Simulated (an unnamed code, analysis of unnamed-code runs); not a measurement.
# The substitutional impurity Cl_N in GaN (F-43m) at charge −1

How does the lattice of GaN (F-43m) respond to Cl_N at charge −1, and which states lie at the filling edge? The model is a cell of 54 host atoms with 1 N taken out and 1 Cl put in.

Program: the unnamed code. Level of theory: plane-wave PAW DFT, PBE; relaxation and single points of a defect supercell at fixed charge in a uniform background. Results are calculated unless marked as measured.

## 1. The starting structure

The cell holds 54 atoms: 27 Ga, 26 N and 1 Cl. Its edges and angles: a = 9.650 Å, b = 9.650 Å, c = 9.650 Å, α = 60.0°, β = 60.0°, γ = 60.0°. It derives from GaN (space group F-43m). Nearest the centre at fractional (0.417, 0.417, 0.417): Cl28 at 0.00 Å, Ga33 at 1.97 Å, Ga45 at 1.97 Å, Ga29 at 1.97 Å, Ga27 at 1.97 Å, N46 at 3.22 Å, N34 at 3.22 Å, N40 at 3.22 Å. The cell carries charge −1.

Coordinates:

```xyz
54
Lattice="0.0000 6.8233 6.8233 6.8233 0.0000 6.8233 6.8233 6.8233 0.0000" Properties=species:S:1:pos:R:3 pbc="T T T"
Ga    0.0000    0.0000    0.0000
N     1.1372    1.1372    1.1372
Ga    2.2744    2.2744    0.0000
N     3.4116    3.4116    1.1372
Ga    4.5488    4.5488    0.0000
N     5.6861    5.6861    1.1372
Ga    2.2744    0.0000    2.2744
N     3.4116    1.1372    3.4116
Ga    4.5488    2.2744    2.2744
N     5.6861    3.4116    3.4116
Ga    6.8233    4.5488    2.2744
N     7.9605    5.6861    3.4116
Ga    4.5488    0.0000    4.5488
N     5.6861    1.1372    5.6861
Ga    6.8233    2.2744    4.5488
N     7.9605    3.4116    5.6861
Ga    9.0977    4.5488    4.5488
N    10.2349    5.6861    5.6861
Ga    0.0000    2.2744    2.2744
N     1.1372    3.4116    3.4116
Ga    2.2744    4.5488    2.2744
N     3.4116    5.6861    3.4116
Ga    4.5488    6.8233    2.2744
N     5.6861    7.9605    3.4116
Ga    2.2744    2.2744    4.5488
N     3.4116    3.4116    5.6861
Ga    4.5488    4.5488    4.5488
Cl    5.6861    5.6861    5.6861
Ga    6.8233    6.8233    4.5488
N     7.9605    7.9605    5.6861
Ga    4.5488    2.2744    6.8233
N     5.6861    3.4116    7.9605
Ga    6.8233    4.5488    6.8233
N     7.9605    5.6861    7.9605
Ga    9.0977    6.8233    6.8233
N    10.2349    7.9605    7.9605
Ga    0.0000    4.5488    4.5488
N     1.1372    5.6861    5.6861
Ga    2.2744    6.8233    4.5488
N     3.4116    7.9605    5.6861
Ga    4.5488    9.0977    4.5488
N     5.6861   10.2349    5.6861
Ga    2.2744    4.5488    6.8233
N     3.4116    5.6861    7.9605
Ga    4.5488    6.8233    6.8233
N     5.6861    7.9605    7.9605
Ga    6.8233    9.0977    6.8233
N     7.9605   10.2349    7.9605
Ga    4.5488    4.5488    9.0977
N     5.6861    5.6861   10.2349
Ga    6.8233    6.8233    9.0977
N     7.9605    7.9605   10.2349
Ga    9.0977    9.0977    9.0977
N    10.2349   10.2349   10.2349
```

Known beforehand: the electronic dielectric constant, 6.00, and the static one, 10.56, computed on the host (DFPT, PBEsol, on the r2SCAN cell), and a cell off the functional's own equilibrium shifts the ionic part.

The cell's shortest repeat is 9.6 Å.

The total moment is held at 1 μB.

## 2. Geometry, PBE

Each atom starts 0.05 Å or so off its site in a random direction: a symmetric start keeps its symmetry, and would miss off-centre moves and Jahn–Teller distortions. Forces are taken at the zone centre alone. The cell holds 1 electron more than the neutral one, with a uniform background that keeps it neutral on the whole. The electron count is odd, so at least one spin is unpaired; this run locks the moment at 1 μB.

The input, qm1_M1.relax_smeared/input.yaml:

```yaml
crystal:
  lattice:
    - [0.0, 6.82326035, 6.82326035]
    - [6.82326035, 0.0, 6.82326035]
    - [6.82326035, 6.82326035, 0.0]
  atoms:
    - { symbol: Ga, position: [0.0, 0.0, 0.0] }
    - { symbol: "N", position: [0.08333333, 0.08333333, 0.08333333] }
    - { symbol: Ga, position: [0.0, 0.0, 0.33333333] }
    - { symbol: "N", position: [0.08333333, 0.08333333, 0.41666667] }
    - { symbol: Ga, position: [0.0, 0.0, 0.66666667] }
    - { symbol: "N", position: [0.08333333, 0.08333333, 0.75] }
    - { symbol: Ga, position: [0.0, 0.33333333, 0.0] }
    - { symbol: "N", position: [0.08333333, 0.41666667, 0.08333333] }
    - { symbol: Ga, position: [0.0, 0.33333333, 0.33333333] }
    - { symbol: "N", position: [0.08333333, 0.41666667, 0.41666667] }
    - { symbol: Ga, position: [0.0, 0.33333333, 0.66666667] }
    - { symbol: "N", position: [0.08333333, 0.41666667, 0.75] }
    - { symbol: Ga, position: [0.0, 0.66666667, 0.0] }
    - { symbol: "N", position: [0.08333333, 0.75, 0.08333333] }
    - { symbol: Ga, position: [0.0, 0.66666667, 0.33333333] }
    - { symbol: "N", position: [0.08333333, 0.75, 0.41666667] }
    - { symbol: Ga, position: [0.0, 0.66666667, 0.66666667] }
    - { symbol: "N", position: [0.08333333, 0.75, 0.75] }
    - { symbol: Ga, position: [0.33333333, 0.0, 0.0] }
    - { symbol: "N", position: [0.41666667, 0.08333333, 0.08333333] }
    - { symbol: Ga, position: [0.33333333, 0.0, 0.33333333] }
    - { symbol: "N", position: [0.41666667, 0.08333333, 0.41666667] }
    - { symbol: Ga, position: [0.33333333, 0.0, 0.66666667] }
    - { symbol: "N", position: [0.41666667, 0.08333333, 0.75] }
    - { symbol: Ga, position: [0.33333333, 0.33333333, 0.0] }
    - { symbol: "N", position: [0.41666667, 0.41666667, 0.08333333] }
    - { symbol: Ga, position: [0.33333333, 0.33333333, 0.33333333] }
    - { symbol: Cl, position: [0.41666667, 0.41666667, 0.41666667] }
    - { symbol: Ga, position: [0.33333333, 0.33333333, 0.66666667] }
    - { symbol: "N", position: [0.41666667, 0.41666667, 0.75] }
    - { symbol: Ga, position: [0.33333333, 0.66666667, 0.0] }
    - { symbol: "N", position: [0.41666667, 0.75, 0.08333333] }
    - { symbol: Ga, position: [0.33333333, 0.66666667, 0.33333333] }
    - { symbol: "N", position: [0.41666667, 0.75, 0.41666667] }
    - { symbol: Ga, position: [0.33333333, 0.66666667, 0.66666667] }
    - { symbol: "N", position: [0.41666667, 0.75, 0.75] }
    - { symbol: Ga, position: [0.66666667, 0.0, 0.0] }
    - { symbol: "N", position: [0.75, 0.08333333, 0.08333333] }
    - { symbol: Ga, position: [0.66666667, 0.0, 0.33333333] }
    - { symbol: "N", position: [0.75, 0.08333333, 0.41666667] }
    - { symbol: Ga, position: [0.66666667, 0.0, 0.66666667] }
    - { symbol: "N", position: [0.75, 0.08333333, 0.75] }
    - { symbol: Ga, position: [0.66666667, 0.33333333, 0.0] }
    - { symbol: "N", position: [0.75, 0.41666667, 0.08333333] }
    - { symbol: Ga, position: [0.66666667, 0.33333333, 0.33333333] }
    - { symbol: "N", position: [0.75, 0.41666667, 0.41666667] }
    - { symbol: Ga, position: [0.66666667, 0.33333333, 0.66666667] }
    - { symbol: "N", position: [0.75, 0.41666667, 0.75] }
    - { symbol: Ga, position: [0.66666667, 0.66666667, 0.0] }
    - { symbol: "N", position: [0.75, 0.75, 0.08333333] }
    - { symbol: Ga, position: [0.66666667, 0.66666667, 0.33333333] }
    - { symbol: "N", position: [0.75, 0.75, 0.41666667] }
    - { symbol: Ga, position: [0.66666667, 0.66666667, 0.66666667] }
    - { symbol: "N", position: [0.75, 0.75, 0.75] }
  host:
    repeats: [3, 3, 3]
    atoms:
      - { symbol: Ga, position: [0.0, 0.0, 0.0] }
      - { symbol: "N", position: [0.25, 0.25, 0.25] }
total_charge: -1
basis:
  ecutwfc: 420
  xc_grid: 2
hamiltonian:
  xc: pbe
  pseudopotentials: { kind: paw, paw: { folder: soft_1 } }
kpoints:
  mp_grid: { grid: [1, 1, 1] }
magnetization:
  spin_polarized: true
  initial_magnetization: 1
  spin_locking: { lock_magnetization: hard }
scf:
  occupations: { method: fermi_dirac, width: 0.01 }
  max_iter: 80
output:
  forces: true
  charged_corrections:
    epsilon: 6.0
    static_epsilon: 10.56
    defect_position: [0.416667, 0.416667, 0.416667]
relax:
  f_tol: 0.01
  max_steps: 80
  random_displacement: { amplitude: 0.05, seed: 5431 }
checkpoint:
  write: "../qm1_M1.relax_smeared.run"
  compress: false
  write_wavefunctions: true
  write_every: 100000
```

The run is started by

```console
$ dft run input.yaml --threads 4 --pin off --max-ram 11304MiB --backend cpu --events-out ev --progress --plain --runs-dir out
```

Numbers of over 12 decimals in the logs are rounded to 6 here.

The program printed:

```text
[... repeated set-up lines and file paths are left out, and long positions are rounded to six places ...]
Engine: dft, aarch64-unknown-linux-gnu
Pseudopotentials: kind: paw
Pseudopotential: Ga, paw, valence charge 13, recommended cutoff 420 eV (normal), soft_1/Ga.paw
Pseudopotential: N, paw, valence charge 5, recommended cutoff 420 eV (normal), soft_1/N.paw
Pseudopotential: Cl, paw, valence charge 7, recommended cutoff 420 eV (normal), soft_1/Cl.paw
Functional definition: PBE
  parameter kappa = 0.804
  parameter beta = 0.066725
  exchange = pbe_x(kappa = kappa, mu = beta*pi^2/3)
  correlation = pbe_c(beta = beta)
Crystal: 54 atoms, lattice volume = 635.339 Å³
Basis set: ecut = 420 eV, 12387 PW (Γ), exchange–correlation on 144×144×144 points (8 copies of the dense FFT grid, shifted against one another)
Bands: 299, of which v1, the nominal top of the filled ones, is band 245 counted from 1 (244 counted from 0)
Symmetry: 1 space group operations
k-points: 1
Non-local potential: Ga, projectors of the file, l = 0: 2, l = 1: 2, l = 2: 3, l = 3: 1
Non-local potential: N, projectors of the file, l = 0: 2, l = 1: 2, l = 2: 1
Non-local potential: Cl, projectors of the file, l = 0: 2, l = 1: 2, l = 2: 1
PAW form: soft (Blöchl's): semilocal exchange-correlation on the pseudo side does not see the compensation charge
PAW one-centre angular grid: Ga, 590 points (default); XC on 64 Gauss nodes
PAW one-centre angular grid: N, 110 points (default); XC on 64 Gauss nodes
PAW one-centre angular grid: Cl, 110 points (default); XC on 64 Gauss nodes
Initial density: superposition of atomic densities (chi_scale 0.1, normalization cell, long waves kept (reshape's long-wave potential 0.09 eV rms))
Starting moments: Σ|m| = 1 μB on 54 of 54 sites
Initial wavefunctions: pseudopotential atomic-orbital guess
Functional: x = pbe(κ = 0.804, μ = 0.219515), c = pbe(β = 0.066725)
SCF iter   1: F=—  HF=-113222.465476 eV  |F-HF|=—  |Δ(HF+E_count)|=         —  Δρ=5.63e-2 (↑5.42e-2 ↓5.63e-2)  dr2=9.03e1  dr2_m=3.76e-2  M=1.000 μB ∫|m|=1.053 μB  β_m=0.30  ethr=3.10e-3  ⟨swp⟩=6.0  Hψ=1998  notcnv=0  defer=4
preconditioner: auto → Resta (q_TF=auto, 2.612 Å⁻¹)  ε∞=4.9  [insulator: Δε(μ)=0.040 eV  Ē_g=16.464 eV  σ=0.010 eV  W_gap=0.76  n_scr=180 (ndim 8)  ℏωp=32.6 eV  f_vac=0.000  D(μ)=23.90/eV (n_scr^D=180)  ε∞_Penn≈4.9]
spin=Collinear: Resta preconditioning applied to the charge; magnetization (m = ρ↑ − ρ↓) channel mixes plain (no charge-response kernel on spin).
SCF iter   2: F=—  HF=-113205.465325 eV  |F-HF|=—  |Δ(HF+E_count)|=    1.70e1  Δρ=3.33e-2 (↑3.14e-2 ↓3.33e-2)  dr2=2.77e1  dr2_m=2.19e-2  M=1.000 μB ∫|m|=1.021 μB  β_m=0.47  ethr=3.10e-3  ⟨swp⟩=3.0  Hψ=886  notcnv=0  defer=91
SCF iter   3: F=—  HF=-113199.453392 eV  |F-HF|=—  |Δ(HF+E_count)|=    6.01e0  Δρ=1.18e-2 (↑1.16e-2 ↓1.18e-2)  dr2=2.14e0  dr2_m=1.02e-2  M=1.000 μB ∫|m|=1.082 μB  β_m=0.67  ethr=3.10e-3  ⟨swp⟩=3.0  Hψ=887  notcnv=0  defer=91
SCF iter   4: F=—  HF=-113199.222680 eV  |F-HF|=—  |Δ(HF+E_count)|=   2.31e-1  Δρ=3.08e-3 (↑3.08e-3 ↓2.82e-3)  dr2=2.38e-1  dr2_m=1.36e-3  M=1.000 μB ∫|m|=1.120 μB  β_m=0.64  ethr=4.37e-4  ⟨swp⟩=3.5  Hψ=783  notcnv=0  defer=96
SCF iter   5: F=—  HF=-113199.202935 eV  |F-HF|=—  |Δ(HF+E_count)|=   1.97e-2  Δρ=1.42e-3 (↑1.38e-3 ↓1.42e-3)  dr2=3.58e-2  dr2_m=2.76e-4  M=1.000 μB ∫|m|=1.134 μB  β_m=0.72  ethr=4.86e-5  ⟨swp⟩=3.0  Hψ=1008  notcnv=0  defer=96
SCF iter   6: F=—  HF=-113199.221787 eV  |F-HF|=—  |Δ(HF+E_count)|=   1.89e-2  Δρ=4.75e-4 (↑4.75e-4 ↓4.65e-4)  dr2=4.76e-3  dr2_m=1.09e-5  M=1.000 μB ∫|m|=1.149 μB  β_m=0.81  ethr=7.33e-6  ⟨swp⟩=2.5  Hψ=1009  notcnv=0  defer=96
SCF iter   7: F=—  HF=-113199.225957 eV  |F-HF|=—  |Δ(HF+E_count)|=   4.17e-3  Δρ=2.37e-4 (↑2.35e-4 ↓2.37e-4)  dr2=1.17e-3  dr2_m=5.48e-6  M=1.000 μB ∫|m|=1.153 μB  β_m=0.70  ethr=9.74e-7  ⟨swp⟩=2.0  Hψ=1004  notcnv=0  defer=96
SCF iter   8: F=—  HF=-113199.226216 eV  |F-HF|=—  |Δ(HF+E_count)|=   2.60e-4  Δρ=7.35e-5 (↑7.35e-5 ↓5.59e-5)  dr2=8.49e-5  dr2_m=3.66e-6  M=1.000 μB ∫|m|=1.153 μB  β_m=0.81  ethr=2.39e-7  ⟨swp⟩=2.0  Hψ=1073  notcnv=0  defer=96
SCF iter   9: F=—  HF=-113199.226317 eV  |F-HF|=—  |Δ(HF+E_count)|=   1.01e-4  Δρ=2.07e-5 (↑2.07e-5 ↓1.77e-5)  dr2=7.59e-6  dr2_m=2.86e-7  M=1.000 μB ∫|m|=1.152 μB  β_m=0.91  ethr=1.74e-8  ⟨swp⟩=2.0  Hψ=992  notcnv=0  defer=96
SCF iter  10: F=—  HF=-113199.226326 eV  |F-HF|=—  |Δ(HF+E_count)|=   8.26e-6  Δρ=1.46e-5 (↑1.46e-5 ↓1.31e-5)  dr2=4.89e-6  dr2_m=4.48e-8  M=1.000 μB ∫|m|=1.152 μB  β_m=0.76  ethr=5.11e-10  ⟨swp⟩=4.0  Hψ=2069  notcnv=0
SCF iter  11: F=—  HF=-113199.226325 eV  |F-HF|=—  |Δ(HF+E_count)|=   9.45e-7  Δρ=3.83e-6 (↑3.83e-6 ↓1.93e-6)  dr2=2.30e-7  dr2_m=1.34e-8  M=1.000 μB ∫|m|=1.152 μB  β_m=0.88  ethr=5.11e-10  ⟨swp⟩=2.0  Hψ=1896  notcnv=0
SCF iter  12: F=-113199.226325 eV  HF=-113199.226325 eV  |F-HF|=3.95e-8  |Δ(HF+E_count)|=   9.10e-8  Δρ=2.01e-6 (↑2.01e-6 ↓1.43e-6)  dr2=7.63e-8  dr2_m=2.32e-9  M=1.000 μB ∫|m|=1.152 μB  ethr=4.70e-11  ⟨swp⟩=3.0  Hψ=1584  notcnv=0
SCF 1 converged in 12 iterations: F = -113199.226325 eV  dr2 = 7.63e-8
  greatest PAW one-centre occupation: 0.996 electrons in one spin orbital (limit 2), on the Ga atom at site 26 (counted from 0), in its partial waves of l = 2
relax step   1: F+E_penalty+E_count = -113199.22632461 eV  Δ(F+E_penalty+E_count) = +0.000e0 eV  max|allowed force component| = 5.805e0 eV/Å  Δτ_max = 0.0000 Å  (12 SCF iters, dr2 threshold 2.50e-6 eV, accepted)
[... the SCF cycles and remarks between the steps are left out from here to the last step ...]
relax step   2: F+E_penalty+E_count = -113204.13650006 eV  Δ(F+E_penalty+E_count) = -4.910e0 eV  max|allowed force component| = 2.478e0 eV/Å  Δτ_max = 0.1987 Å  (7 SCF iters, dr2 threshold 1.00e-4 eV, accepted)
relax step   3: F+E_penalty+E_count = -113205.72306502 eV  Δ(F+E_penalty+E_count) = -1.587e0 eV  max|allowed force component| = 1.193e0 eV/Å  Δτ_max = 0.1677 Å  (7 SCF iters, dr2 threshold 1.00e-4 eV, accepted)
relax step   4: F+E_penalty+E_count = -113206.15621654 eV  Δ(F+E_penalty+E_count) = -4.332e-1 eV  max|allowed force component| = 7.305e-1 eV/Å  Δτ_max = 0.2000 Å  (6 SCF iters, dr2 threshold 1.00e-4 eV, accepted)
relax step   5: F+E_penalty+E_count = -113206.30684888 eV  Δ(F+E_penalty+E_count) = -1.506e-1 eV  max|allowed force component| = 8.645e-1 eV/Å  Δτ_max = 0.1945 Å  (6 SCF iters, dr2 threshold 1.00e-4 eV, accepted)
relax step   6: F+E_penalty+E_count = -113206.50391823 eV  Δ(F+E_penalty+E_count) = -1.971e-1 eV  max|allowed force component| = 3.229e-1 eV/Å  Δτ_max = 0.1112 Å  (6 SCF iters, dr2 threshold 1.00e-4 eV, accepted)
relax step   7: F+E_penalty+E_count = -113206.48001952 eV  Δ(F+E_penalty+E_count) = +2.390e-2 eV  max|allowed force component| = 3.190e-1 eV/Å  Δτ_max = 0.1248 Å  (6 SCF iters, dr2 threshold 1.45e-5 eV, rejected (line search))
relax step   8: F+E_penalty+E_count = -113206.54087286 eV  Δ(F+E_penalty+E_count) = -3.695e-2 eV  max|allowed force component| = 7.477e-2 eV/Å  Δτ_max = 0.0618 Å  (8 SCF iters, accepted)
relax step   9: F+E_penalty+E_count = -113206.54191120 eV  Δ(F+E_penalty+E_count) = -1.038e-3 eV  max|allowed force component| = 1.284e-2 eV/Å  Δτ_max = 0.0130 Å  (6 SCF iters, dr2 threshold 3.49e-7 eV, accepted)
relax step  10: F+E_penalty+E_count = -113206.54193496 eV  Δ(F+E_penalty+E_count) = -2.377e-5 eV  max|allowed force component| = 2.030e-2 eV/Å  Δτ_max = 0.0032 Å  (6 SCF iters, accepted)
SCF iter   1: F=—  HF=-113206.541639 eV  |F-HF|=—  |Δ(HF+E_count)|=         —  Δρ=6.13e-5 (↑5.72e-5 ↓6.13e-5)  dr2=4.79e-5  dr2_m=3.08e-7  M=1.000 μB ∫|m|=1.095 μB  β_m=0.30  ethr=1.25e-7  ⟨swp⟩=4.0  Hψ=1471  notcnv=0  defer=99
SCF iter   2: F=—  HF=-113206.542037 eV  |F-HF|=—  |Δ(HF+E_count)|=   3.98e-4  Δρ=4.26e-5 (↑3.97e-5 ↓4.26e-5)  dr2=2.29e-5  dr2_m=1.73e-7  M=1.000 μB ∫|m|=1.095 μB  β_m=0.62  ethr=9.80e-9  ⟨swp⟩=1.0  Hψ=688  notcnv=0  defer=99
SCF iter   3: F=—  HF=-113206.542032 eV  |F-HF|=—  |Δ(HF+E_count)|=   4.74e-6  Δρ=5.96e-6 (↑5.73e-6 ↓5.96e-6)  dr2=7.03e-7  dr2_m=6.70e-9  M=1.000 μB ∫|m|=1.095 μB  β_m=0.61  ethr=4.69e-9  ⟨swp⟩=2.0  Hψ=988  notcnv=0  defer=99
SCF iter   4: F=—  HF=-113206.542032 eV  |F-HF|=—  |Δ(HF+E_count)|=   2.19e-8  Δρ=2.61e-6 (↑2.46e-6 ↓2.61e-6)  dr2=1.47e-7  dr2_m=2.00e-9  M=1.000 μB ∫|m|=1.095 μB  β_m=0.80  ethr=2.04e-11  ⟨swp⟩=4.0  Hψ=2062  notcnv=0
SCF iter   5: F=-113206.542032 eV  HF=-113206.542032 eV  |F-HF|=1.25e-8  |Δ(HF+E_count)|=   3.29e-8  Δρ=9.32e-7 (↑9.28e-7 ↓9.32e-7)  dr2=2.31e-8  dr2_m=1.99e-10  M=1.000 μB ∫|m|=1.095 μB  ethr=2.04e-11  ⟨swp⟩=4.0  Hψ=1904  notcnv=0
SCF 11 converged in 5 iterations: F = -113206.542032 eV  dr2 = 2.31e-8
relax step  11: F+E_penalty+E_count = -113206.54203228 eV  Δ(F+E_penalty+E_count) = -9.732e-5 eV  max|allowed force component| = 2.388e-3 eV/Å  Δτ_max = 0.0024 Å  (5 SCF iters, accepted)
NSCF: frozen V_eff on 1 k-points
the band table was solved once a step of the walk had ended and its energy, with any forces and stress, was formed, with the checks that follow a solve (2256 applications of the Hamiltonian). They found nothing against the state; [...]
SCF converged after 5 iterations
Magnetization: 1.0000 μB (245.0000 up, 244.0000 down)
Absolute magnetization: 1.0946 μB (∫|ρ↑−ρ↓|, with the PAW one-centre terms)
Spin contamination: 0.0020 ħ² per cell (⟨S²⟩ above its minimum at these occupations)
Per-site moments (μB) at R_I (Å): [(-0.000408813, 0.812229), (0.00326359, 0.813305), (0.00210178, 0.802956), [... 51 left out ...]
Free energy (F): -113206.542032 eV
Harris-Foulkes:  -113206.542032 eV  (|F-HF|=1.25e-8)
Internal energy: -113206.542032 eV  (E = F + TS)
E sigma→0 (E₀):  -113206.542032 eV
Fermi energy:    12.462392 (↑ 12.671253, ↓ 11.856963) eV
--- Per-component energies (eV) ---
  E_band       = -216.745759
  E_kinetic    = 6563.498673
  E_local      = -39136.261939  (includes V_loc(G=0)·N_el)
  E_nonlocal   = -1479.011816
  E_hartree    = 24591.324234
  E_xc         = -3364.372519
  E_vxc        = -3594.237560  (∫ρ·V_xc dr)
  E_paw        = -57893.822925  (= ΣΔE_a)
  E_vpaw       = -11753.399442  (= ΣTr[D̂ρ^β])
  E_aug_tail   = 0.019128  (compensation charges beyond the density's cutoff)
  E_ewald      = -42487.914869
  E_smearing   = -0.000000  (= −TS)
  E_closure    = -0.000000  (closes the sum)
  E_deformation_potential = -17.662782  (in the stress; not in F)
  Σ components = -113206.542032   (vs F -113206.542032, Δ=0.00e0)
--- Forces (eV/Å), atoms counted from 1 ---
  atom   1  Ga     0.00028617    -0.00062598     0.00018452
  atom   2  N      0.00000986    -0.00003827     0.00016514
  [... 9 atoms left out ...]
  atom  12  N     -0.00024080     0.00022893    -0.00013890
  [... 3 atoms left out ...]
  atom  16  N     -0.00066423    -0.00009672    -0.00006489
  [... 7 atoms left out ...]
  atom  24  N      0.00093527     0.00041689     0.00026334
  [... 2 atoms left out ...]
  atom  27  Ga     0.00014670     0.00066041     0.00021806
  atom  28  Cl    -0.00099189    -0.00035614    -0.00096448
  atom  29  Ga     0.00086350     0.00071972    -0.00012401
  [... 3 atoms left out ...]
  atom  33  Ga     0.00185952     0.00025261     0.00238738
  atom  34  N     -0.00076169     0.00082634    -0.00089077
  [... 5 atoms left out ...]
  atom  40  N      0.00002546     0.00046478     0.00093666
  [... 4 atoms left out ...]
  atom  45  Ga    -0.00012768     0.00038440     0.00108037
  [... 9 atoms left out ...]
  max |Σ_I F_I| component: 8.24e-5 eV/Å
--- Charged-cell corrections in eV (Makov–Payne, q = -1.000 e, ε = 10.560) ---
  F (periodic)     = -113206.542032  (uncorrected; the corrections below are reported, never added to it)
  E_corr1          = +0.229067  (monopole, q²α_M/2εL)
  F Makov-Payne    = -113206.312965  (F + E_corr1; no measured alignment; for a localised charge, not one spread in a band: unchecked)
  no potential alignment in this run, which stands beside a crystal: run the host's input off dft write-host-input, and read the two finished runs by dft place-levels (neither reads a slab, a wire or a sheet, whose cell leaves a vacuum)
--- Band table (eV) ---
  k-point 0 ↑: bands = ["-7.6076", "-6.2695", "-5.8122", "-5.8120", [... 291 left out ...] "18.2336", "18.9154", "18.9155", "19.3145"]
  k-point 0 ↓: bands = ["-7.6007", "-6.2553", "-5.8079", "-5.8078", [... 291 left out ...] "18.2533", "19.0633", "19.0634", "19.3344"]
--- Relaxed structure (11 steps of the walk, 10 accepted, 0 SCFs on fresh bases) ---
  F+E_penalty+E_count = -113206.54203228 eV   max|allowed force component| = 2.388e-3 eV/Å
  atoms:
    - { symbol: Ga, position: [-0.000521, -0.000535, 0.000195] }
    - { symbol: N, position: [0.082892, 0.082883, 0.083610] }
    [... 9 atoms left out ...]
    - { symbol: N, position: [0.080448, 0.417605, 0.751974] }
    [... 3 atoms left out ...]
    - { symbol: N, position: [0.080438, 0.751245, 0.418334] }
    [... 7 atoms left out ...]
    - { symbol: N, position: [0.417611, 0.080426, 0.751976] }
    [... 2 atoms left out ...]
    - { symbol: Ga, position: [0.305526, 0.305529, 0.306240] }
    - { symbol: Cl, position: [0.412467, 0.412434, 0.413174] }
    - { symbol: Ga, position: [0.318232, 0.318211, 0.714673] }
    [... 3 atoms left out ...]
    - { symbol: Ga, position: [0.318226, 0.713905, 0.318950] }
    - { symbol: N, position: [0.416963, 0.753443, 0.417677] }
    [... 5 atoms left out ...]
    - { symbol: N, position: [0.751259, 0.080424, 0.418331] }
    [... 4 atoms left out ...]
    - { symbol: Ga, position: [0.713968, 0.318205, 0.318946] }
    [... 9 atoms left out ...]
```

Elapsed: 2 min, on 4 threads of Arm Neoverse V1, shared host; peak memory 1.5 GiB.

(Part 1 of 2 ends here.)

[Logs are printed without paths, hosts, clocks, repeated set-up lines and the standing remarks that a program may print on its own settings, such as how far it seeks lower states.]

[Hosts, paths, dates, database ids (printed as entryN), source tags and the programs' standing remarks are cut or masked in the printed files.]

[A defect's name tells the site on which it was built; relaxed atoms can leave that site.]

[For some hosts the program warned that the k-mesh of the response run may be too coarse for force constants and the static dielectric constant; such warnings are not shown here.]
